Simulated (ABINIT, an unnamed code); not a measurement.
# A GW run on AlAs (F-43m) in ABINIT, with inputs changed

What do changed inputs do to GW on AlAs (F-43m)?

Method: PBE and many-body steps on it, plane waves, in ABINIT 10.8.3.

## (1) The starting structure

Symmetry: F-43m, No. 216, cubic system. Conventional cell: a = 5.661 Å, b = 5.661 Å, c = 5.661 Å, α = 90.00°, β = 90.00°, γ = 90.00°. Nearest to Al lie 4 As at 2.45 Å. As has 4 Al at 2.45 Å nearest. Farther neighbours are not listed.

The cell and positions come from the Crystallography Open Database and are kept as given unless a step says otherwise.

## (2) Screening, 6×6×6 mesh, 175 bands, screening to 212.2 eV

This step: ABINIT 10.8.3; RPA screening on PBE, plane waves, norm-conserving pseudopotentials.

The RPA dielectric matrix is built and inverted for each q.

File run.abi:

```
acell 3*1.0 Angstrom
rprim 
  0.000000000000 2.830400000000 2.830400000000
  2.830400000000 0.000000000000 2.830400000000
  2.830400000000 2.830400000000 -0.000000000000
ntypat 2
znucl 13 33
natom 2
typat 1 2
xred 
  0.000000000000 0.000000000000 0.000000000000
  0.250000000000 0.250000000000 0.250000000000
pp_dirpath "pseudos"
pseudos "Al.upf, As.upf"
ecut 38
ngkpt 6 6 6
nshiftk 1
shiftk 0 0 0
kptopt 1
chksymbreak 0
istwfk *1
occopt 1
irdwfk 1
optdriver 3
nband 175
ecuteps 7.8
inclvkb 2
awtr 1
symchi 1
indata_prefix "in"
outdata_prefix "out"
tmpdata_prefix "tmp"
```

Command:

```bash
> OMP_NUM_THREADS=1 mpirun -n 4 abinit run.abi > log
```

Log:

```text
.Version 10.8.3 of ABINIT. v10.8.2 released Aug 2026.

 Symmetries : space group F-4 3 m (#216); Bravais cF (face-center cubic)
[... echo of the input left out ...]
== DATASET  1 ==================================================================
-   mpi_nproc: 4, omp_nthreads: 1 (-1 if OMP is not activated)

--- !DatasetInfo
iteration_state: {dtset: 1, }
dimensions: {natom: 2, nkpt: 16, mband: 175, nsppol: 1, nspinor: 1, nspden: 1, mpw: 3479, }
cutoff_energies: {ecut:  38.0, pawecutdg:  -1.0, }
electrons: {nelect:   1.80000000E+01, charge:   0.00000000E+00, occopt:   1.00000000E+00, tsmear:   1.00000000E-02, }

 SCREENING: Calculation of the susceptibility and dielectric matrices

 Based on a program developped by R.W. Godby, V. Olevano, G. Onida, and L. Reining.
 Incorporated in ABINIT by V. Olevano, G.-M. Rignanese, and M. Torrent.
.Using double precision arithmetic ; gwpc =  8

[... cell and pseudopotentials left out ...]
--------------------------------------------------------------------------------

 ==== K-mesh for the wavefunctions ====
 Number of points in the irreducible wedge :    16
[... list of points left out ...]
 Together with 24 symmetry operations and time-reversal symmetry
 yields   216 points in the full Brillouin Zone.

 ==== Q-mesh for the screening function ====
 Number of points in the irreducible wedge :    16
[... list of points left out ...]
 Together with 24 symmetry operations and time-reversal symmetry
 yields   216 points in the full Brillouin Zone.

 setmesh: FFT mesh size selected  =    32x   32x   32
          total number of points  =        32768

 vcoul_init : cutoff-mode = AUXILIARY_FUNCTION
 q-points for optical limit:   1
     1)      0.000010    0.000020    0.000030

- screening: taking advantage of time-reversal symmetry
- Maximum band index for partially occupied states nbvw = 9
- Remaining bands to be divided among processors   nbcw = 166
- Number of bands treated by each node ~41

 Number of electrons calculated from density =   18.0000; Expected =   18.0000
 average of density, n =  0.058817
 r_s =    1.5952
 omega_plasma =   23.3941 [eV]

 calculating chi0 at frequencies [eV] :
  1    0.000000E+00    0.000000E+00
  2    0.000000E+00    2.339413E+01

--------------------------------------------------------------------------------
  q-point number  1        q = ( 0.000000, 0.000000, 0.000000) [r.l.u.]
--------------------------------------------------------------------------------
[... chi0 elements left out ...]
 For q-point:  0.000010 0.000020 0.000030
  dielectric constant =  10.1410
  dielectric constant without local fields =  11.5039

  Average fulfillment of the sum rule on Im[epsilon] for q-point    1 :     82.30  [%]
[... wings left out ...]
  q-point number  2        q = ( 0.166667, 0.000000, 0.000000) [r.l.u.]
--------------------------------------------------------------------------------
[... chi0 elements left out ...]
  Average fulfillment of the sum rule on Im[epsilon] for q-point    2 :     98.97  [%]

 [... 14 further q-points ...]
```

It took 5.3 min on 4 MPI ranks of Arm Neoverse V1, shared host; peak memory 2.3 GiB; 21 min of CPU time.

Numbers from this step:

```yaml
eps_infinity_with_local_fields_on_this_mesh_along_the_program_s_q_direction: 10.14
the_same_without_local_fields: 11.50
plasma_frequency: 23.39 eV
plane_waves_in_the_screening_matrix: 331
```

Local fields lower ε∞ by 12 %.

## (3) Base

The self-energy is evaluated for the states that the input lists, and the levels follow from it, in one-shot runs by the linearised quasiparticle equation.

This step: G0W0 on PBE, plane waves, norm-conserving pseudopotentials.

Edit run.abi of step 2 so:

```diff
@@ -23,8 +23,17 @@
 irdwfk 1
-optdriver 3
+optdriver 4
 nband 175
+gwcalctyp 0
+ecutsigx 38
+symsigma 1
+nkptgw 2
+kptgw 
+  0.0000000000 0.0000000000 0.0000000000
+  0.5000000000 0.5000000000 0.0000000000
+bdgw 
+  7 13
+  8 11
 ecuteps 7.8
-inclvkb 2
-awtr 1
-symchi 1
+irdscr 1
+ppmodel 1
 indata_prefix "in"
```

Log:

```text
.Version 10.8.3 of ABINIT. v10.8.2 released Aug 2026.

 Symmetries : space group F-4 3 m (#216); Bravais cF (face-center cubic)
[... echo of the input left out ...]
== DATASET  1 ==================================================================
-   mpi_nproc: 4, omp_nthreads: 1 (-1 if OMP is not activated)

--- !DatasetInfo
iteration_state: {dtset: 1, }
dimensions: {natom: 2, nkpt: 16, mband: 175, nsppol: 1, nspinor: 1, nspden: 1, mpw: 3479, }
cutoff_energies: {ecut:  38.0, pawecutdg:  -1.0, }
electrons: {nelect:   1.80000000E+01, charge:   0.00000000E+00, occopt:   1.00000000E+00, tsmear:   1.00000000E-02, }

 SIGMA: Calculation of the GW corrections

 Based on a program developped by R.W. Godby, V. Olevano, G. Onida, and L. Reining.
 Incorporated in ABINIT by V. Olevano, G.-M. Rignanese, and M. Torrent.
.Using double precision arithmetic ; gwpc =  8

[... cell and pseudopotentials left out ...]
--------------------------------------------------------------------------------

 ==== K-mesh for the wavefunctions ====
 Number of points in the irreducible wedge :    16
[... list of points left out ...]
 Together with 24 symmetry operations and time-reversal symmetry
 yields   216 points in the full Brillouin Zone.

 ==== Q-mesh for screening function ====
 Number of points in the irreducible wedge :    16
[... list of points left out ...]
 Together with 24 symmetry operations and time-reversal symmetry
 yields   216 points in the full Brillouin Zone.

 vcoul_init : cutoff-mode = AUXILIARY_FUNCTION
 q-points for optical limit:   1
     1)      0.000010    0.000020    0.000030
 setmesh: FFT mesh size selected  =    45x   45x   45
          total number of points  =        91125

 Number of electrons calculated from density =   18.0000; Expected =   18.0000
 average of density, n =  0.058817
 r_s =    1.5952
 omega_plasma =   23.3941 [eV]

 === KS Band Gaps ===
  >>>> For spin  1
   Minimum direct gap =   2.0450 [eV], located at k-point      :   0.0000  0.0000  0.0000
   Fundamental gap    =   1.4364 [eV], Top of valence bands at :   0.0000  0.0000  0.0000
                                       Bottom of conduction at :   0.5000  0.5000  0.0000
 SIGMA fundamental parameters:
 PLASMON POLE MODEL  1
 number of plane-waves for SigmaX                 3479
 number of plane-waves for SigmaC and W            331
 number of plane-waves for wavefunctions          3479
 number of bands                                   175
 number of independent spin polarizations            1
 number of spinorial components                      1
 number of k-points in IBZ                          16
 number of q-points in IBZ                          16
 number of symmetry operations                      24
 number of k-points in BZ                          216
 number of q-points in BZ                          216
 number of frequencies for dSigma/dE                 9
 frequency step for dSigma/dE [eV]                0.25
 number of omega for Sigma on real axis              0
 max omega for Sigma on real axis  [eV]           0.00
 zcut for avoiding poles [eV]                     0.10

 EPSILON^-1 parameters (SCR file):
 dimension of the eps^-1 matrix on file            331
 dimension of the eps^-1 matrix used               331
 number of plane-waves for wavefunctions          3479
 number of bands                                   175
 number of q-points in IBZ                          16
 number of frequencies                               2
 number of real frequencies                          1
 number of imag frequencies                          1

 matrix elements of self-energy operator (all in [eV])

 Perturbative Calculation

--- !SelfEnergy_ee
iteration_state: {dtset: 1, }
kpoint     : [   0.000,    0.000,    0.000, ]
spin       : 1
KS_gap     :    2.045
QP_gap     :    3.101
Delta_QP_KS:    1.056
data: !SigmaeeData |
     Band     E0 <VxcDFT>   SigX SigC(E0)      Z dSigC/dE  Sig(E)    E-E0       E
        7   3.572 -12.465 -15.110   1.161   0.782  -0.279 -13.626  -1.160   2.412
        8   3.572 -12.465 -15.110   1.161   0.782  -0.279 -13.626  -1.160   2.412
        9   3.572 -12.465 -15.110   1.161   0.782  -0.279 -13.626  -1.160   2.412
       10   5.617 -11.525  -7.852  -3.805   0.791  -0.264 -11.629  -0.105   5.513
       11   7.866  -9.431  -4.948  -4.362   0.780  -0.282  -9.336   0.095   7.961
       12   7.866  -9.431  -4.948  -4.362   0.780  -0.282  -9.336   0.095   7.961
       13   7.866  -9.431  -4.948  -4.362   0.780  -0.282  -9.336   0.095   7.961

--- !SelfEnergy_ee
iteration_state: {dtset: 1, }
kpoint     : [   0.500,    0.500,    0.000, ]
spin       : 1
KS_gap     :    3.609
QP_gap     :    4.684
Delta_QP_KS:    1.075
data: !SigmaeeData |
     Band     E0 <VxcDFT>   SigX SigC(E0)      Z dSigC/dE  Sig(E)    E-E0       E
        8   1.400 -11.210 -14.560   1.839   0.764  -0.308 -12.365  -1.154   0.245
        9   1.400 -11.210 -14.560   1.839   0.764  -0.308 -12.365  -1.154   0.245
       10   5.009  -8.331  -4.737  -3.693   0.800  -0.250  -8.411  -0.079   4.929
       11   5.873  -8.984  -5.211  -3.742   0.798  -0.253  -8.960   0.024   5.898

== END DATASET(S) ==============================================================
================================================================================

 -outvars: echo values of variables after computation  --------
           etotal      0.0000000000E+00
            nband         175
             nkpt          16
          spgroup         216
 [... the other variables as echoed above ...]

 Calculation completed.
```

Elapsed: 57 s, on 4 MPI ranks; peak memory 2.4 GiB.

This step gave:

* G0W0 gap on the points computed: 2.517 eV
* starting gap on the mesh: 1.436 eV
* k of the valence top: 0, 0, 0
* k of the conduction bottom: 0.5, 0.5, 0
* Z at the valence top: 0.782
* Z at the conduction bottom: 0.8
* least direct G0W0 gap on the computed points: 3.101 eV

The gap on the mesh goes from 1.44 eV to 2.52 eV, a correction of +1.08 eV.

## (4) Scissors in G

Edit run.abi of step 3 so:

```diff
@@ -38,2 +38,3 @@
 ppmodel 1
+mbpt_sciss 0.5 eV
 indata_prefix "in"
```

Log:

```text
.Version 10.8.3 of ABINIT. v10.8.2 released Aug 2026.

 Symmetries : space group F-4 3 m (#216); Bravais cF (face-center cubic)
[... echo of the input left out ...]
== DATASET  1 ==================================================================
-   mpi_nproc: 4, omp_nthreads: 1 (-1 if OMP is not activated)

--- !DatasetInfo
iteration_state: {dtset: 1, }
dimensions: {natom: 2, nkpt: 16, mband: 175, nsppol: 1, nspinor: 1, nspden: 1, mpw: 3479, }
cutoff_energies: {ecut:  38.0, pawecutdg:  -1.0, }
electrons: {nelect:   1.80000000E+01, charge:   0.00000000E+00, occopt:   1.00000000E+00, tsmear:   1.00000000E-02, }

 SIGMA: Calculation of the GW corrections

 Based on a program developped by R.W. Godby, V. Olevano, G. Onida, and L. Reining.
 Incorporated in ABINIT by V. Olevano, G.-M. Rignanese, and M. Torrent.
.Using double precision arithmetic ; gwpc =  8

[... cell and pseudopotentials left out ...]
--------------------------------------------------------------------------------

 ==== K-mesh for the wavefunctions ====
 Number of points in the irreducible wedge :    16
[... list of points left out ...]
 Together with 24 symmetry operations and time-reversal symmetry
 yields   216 points in the full Brillouin Zone.

 ==== Q-mesh for screening function ====
 Number of points in the irreducible wedge :    16
[... list of points left out ...]
 Together with 24 symmetry operations and time-reversal symmetry
 yields   216 points in the full Brillouin Zone.

 vcoul_init : cutoff-mode = AUXILIARY_FUNCTION
 q-points for optical limit:   1
     1)      0.000010    0.000020    0.000030
 setmesh: FFT mesh size selected  =    45x   45x   45
          total number of points  =        91125

 Number of electrons calculated from density =   18.0000; Expected =   18.0000
[...]
max omega for Sigma on real axis  [eV]           0.00
 zcut for avoiding poles [eV]                     0.10
 scissor energy [eV]                              0.50

 EPSILON^-1 parameters (SCR file):
 dimension of the eps^-1 matrix on file            331
 dimension of the eps^-1 matrix used               331
 number of plane-waves for wavefunctions          3479
 number of bands                                   175
 number of q-points in IBZ                          16
 number of frequencies                               2
 number of real frequencies                          1
 number of imag frequencies                          1

 matrix elements of self-energy operator (all in [eV])

 Perturbative Calculation

--- !SelfEnergy_ee
iteration_state: {dtset: 1, }
kpoint     : [   0.000,    0.000,    0.000, ]
spin       : 1
KS_gap     :    2.045
QP_gap     :    3.157
Delta_QP_KS:    1.112
data: !SigmaeeData |
     Band     E0 <VxcDFT>   SigX SigC(E0)      Z dSigC/dE  Sig(E)    E-E0       E
        7   3.572 -12.465 -15.110   1.200   0.783  -0.277 -13.597  -1.132   2.440
        8   3.572 -12.465 -15.110   1.200   0.783  -0.277 -13.597  -1.132   2.440
        9   3.572 -12.465 -15.110   1.200   0.783  -0.277 -13.597  -1.132   2.440
[...]
--- !SelfEnergy_ee
iteration_state: {dtset: 1, }
kpoint     : [   0.500,    0.500,    0.000, ]
spin       : 1
KS_gap     :    3.609
QP_gap     :    4.743
Delta_QP_KS:    1.134
data: !SigmaeeData |
     Band     E0 <VxcDFT>   SigX SigC(E0)      Z dSigC/dE  Sig(E)    E-E0       E
[...]
10   5.009  -8.331  -4.737  -3.713   0.801  -0.249  -8.327   0.004   5.013
       11   5.873  -8.984  -5.211  -3.763   0.799  -0.251  -8.876   0.108   5.982

== END DATASET(S) ==============================================================
================================================================================

 -outvars: echo values of variables after computation  --------
           etotal      0.0000000000E+00
            nband         175
             nkpt          16
          spgroup         216
 [... the other variables as echoed above ...]

 Calculation completed.
```

The job ended after 56 s (4 MPI ranks; peak memory 2.4 GiB).

This step gave:

| Property | Result |
| --- | --- |
| G0W0 gap on the points computed | 2.573 eV |
| starting gap on the mesh | 1.436 eV |
| k of the valence top | 0, 0, 0 |
| k of the conduction bottom | 0.5, 0.5, 0 |
| Z at the valence top | 0.783 |
| Z at the conduction bottom | 0.801 |
| least direct G0W0 gap on the computed points | 3.157 eV |

## (5) The runs together

Times are wall times on 4 MPI ranks of Arm Neoverse V1, shared host, good to a factor of about two. A run's time includes the screening step that it read.

| run | mesh | bands | screening cutoff (eV) | DFT gap (eV) | gap on the mesh (eV) | direct (eV) | ε∞ used | time |
| --- | --- | --- | --- | --- | --- | --- | --- | --- |
| base | 6×6×6 | 175 | 212.2 | 1.436 | 2.517 | 3.101 | 10.14 | 6.3 min |
| scissors in G | 6×6×6 | 175 | 212.2 | 1.436 | 2.573 | 3.157 | 10.14 | 6.3 min |

## (6) What came out

| Quantity | Value |
| --- | --- |
| base | 2.517 eV |
| scissors in G | 2.573 eV |
| known limits | not at the basis limit; exchange with frozen shells missing; no spin-orbit coupling |

Scissors in G: +0.056 eV against base (keys changed: mbpt_sciss). Bands and cutoff are finite, so the gap is not at the basis limit. The miss can reach some tenths of an eV and take either sign; the mesh is an error of its own. In the G0W0 runs levels were corrected at 2 k points alone, so a gap called «on the mesh» is the least over those, and an edge elsewhere would be missed. The norm-conserving file of at least one element keeps a d shell over frozen s and p shells of the same row. Exchange with those shells is missing from the self-energy, an error of 0.3 to 0.9 eV in cases checked, whose sign depends on which edge lies on those atoms. The many-body steps are scalar-relativistic: spin-orbit coupling is not in them.

[Paths, hosts, dates, memory and timing lines, banners, echoed tables and standing remarks are left out of the program output.]

[Logs are printed without paths, hosts, clocks, repeated set-up lines and the standing remarks that a program may print on its own settings, such as how far it seeks lower states.]

[Runs of the session that timed out or met a known fault of the program may be left out.]

[Hosts, paths, dates, database ids (printed as entryN), source tags and the programs' standing remarks are cut or masked in the printed files.]

[G0W0 gaps are taken among the corrected bands and points alone; a level outside them can change the order at an edge.]

[Where the unnamed code stands beside ABINIT at settings called matched, ABINIT's density can come from a denser mesh and the files from another edition; pairs whose starting gaps differed by over 0.03 eV were left out, so agreement reads better than it is.]
